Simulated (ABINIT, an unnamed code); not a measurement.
# Ta: vibrational entropy S against temperature, fitted and tested on a withheld row

System: Ta, 1 Ta in the cell, space group Im-3m. Cell as run: a = 2.875, b = 2.875, c = 2.875 Å, angles 109.5, 109.5, 109.5°, 1 atoms.

Method: DFT PBE, scalar-relativistic, plane waves, PseudoDojo norm-conserving pseudopotentials (ABINIT 10.8.3). Settings shared by all rows: cutoff 25 Ha, 12×12×12 k-mesh, nonlocal form Legendre, Gaussian occupations, smearing width 0.01 Ha, 4×4×4 q-mesh, DOS mesh 19×19×19. The electron-phonon coupling of Ta (Im-3m) is intermediate, λ = 0.79 with ω_log = 150 K, which gives an estimated Tc of 5.5 K at μ* = 0.13; the meshes were not tested. The base run prints -0.57 GPa, mostly the error of a finite basis; the relaxation, with a smoothed and higher cutoff, had brought the cell to rest. λ is 0.79 by tetrahedra on the dense mesh and 0.91 by the unnamed code's sums without a broadening; neither is converged in the meshes. These are harmonic frequencies at zero temperature: anharmonic shifts and linewidths and thermal expansion are left out. Spin-orbit coupling is left out, which can matter for the heavy elements here. The cutoff lies under the value recommended for these files.

Harmonic thermodynamic functions per atom, summed over the density of states scaled to three modes an atom; melting is ignored.

Results; the value marked ? is withheld:

```csv
temperature (K),vibrational entropy S (J/mol-atom/K)
0,0.00
50,5.81
100,17.06
200,32.40
300,42.13
400,?
500,54.67
600,59.18
700,63.00
800,66.32
900,69.25
1000,71.87
```

Q: Choose a law, fit it, and give the withheld vibrational entropy S (temperature = 400 K).

**Law.** At high temperature the harmonic entropy is S = 3R [ln(T/θ₀) + 1] + b/T², with kθ₀ the geometric mean of ħω, so S − 3R ln T is a straight line in 1/T² (3R = 24.943 J/(mol K), T in K). Only rows from 300 K up are used. In symbols, S − 3R ln T = c0 + c1 (10⁴/T²), with vibrational entropy S in J/mol-atom/K.

**Fit.** Least squares on 7 rows: the means are 0.0338953 for 10⁴/T² and -100.364 for S − 3R ln T; the sums about the means are Sxx = 0.00758787 and Sxy = 0.0218896. So c1 = Sxy/Sxx = 2.8848 and c0 = -100.364 − c1 × 0.0338953 = -100.462.

| temperature (K) | 10⁴/T² | S − 3R ln T | computed | fit | computed − fit |
| --- | --- | --- | --- | --- | --- |
| 300 | 0.11111 | -100.1417 | 42.13 | 42.130 | 0.000 |
| 500 | 0.04 | -100.3435 | 54.67 | 54.667 | 0.003 |
| 600 | 0.027778 | -100.3812 | 59.18 | 59.179 | 0.001 |
| 700 | 0.020408 | -100.4062 | 63.00 | 63.003 | -0.003 |
| 800 | 0.015625 | -100.4169 | 66.32 | 66.320 | 0.000 |
| 900 | 0.012346 | -100.4249 | 69.25 | 69.248 | 0.002 |
| 1000 | 0.01 | -100.4329 | 71.87 | 71.870 | 0.000 |

The intercept is 3R (1 − ln θ₀), so θ₀ = exp(1 − c0/3R) = 153 K, or 106 cm⁻¹.

**Prediction.** At temperature = 400 K, 10⁴/T² = 0.0625, the fit gives S − 3R ln T = -100.2817, so the law predicts 49.166 J/mol-atom/K. The computed value is 49.16 J/mol-atom/K, within one unit of its last digit of the prediction. The row lies between fitted rows, so this is an interpolation.

Wall times in the study that this comes from, which may hold more runs than are used here (ABINIT, PBE, Ta, 1 atom, k-mesh 12×12×12, cutoff 25 Ha), on shared hosts:

| run | q-mesh | hardware | wall time |
| --- | --- | --- | --- |
| single point | – | 4 MPI ranks of Arm Neoverse V1 | 8.1 s |
| phonons by linear response | 4×4×4 | 4 MPI ranks of Arm Neoverse V1 | 22 min |
| phonon density of states | 4×4×4 | 1 thread of Arm Neoverse V1 | 0.62 s |

Each time is that of one step. Some steps read the files of earlier runs, which need not all be listed here.

[Host names and launcher messages were left out of these logs when they were recorded.]

[Logs are printed without paths, hosts, clocks, repeated set-up lines and the standing remarks that a program may print on its own settings, such as how far it seeks lower states.]

[Hosts, paths, dates, database ids (printed as entryN), source tags and the programs' standing remarks are cut or masked in the printed files.]
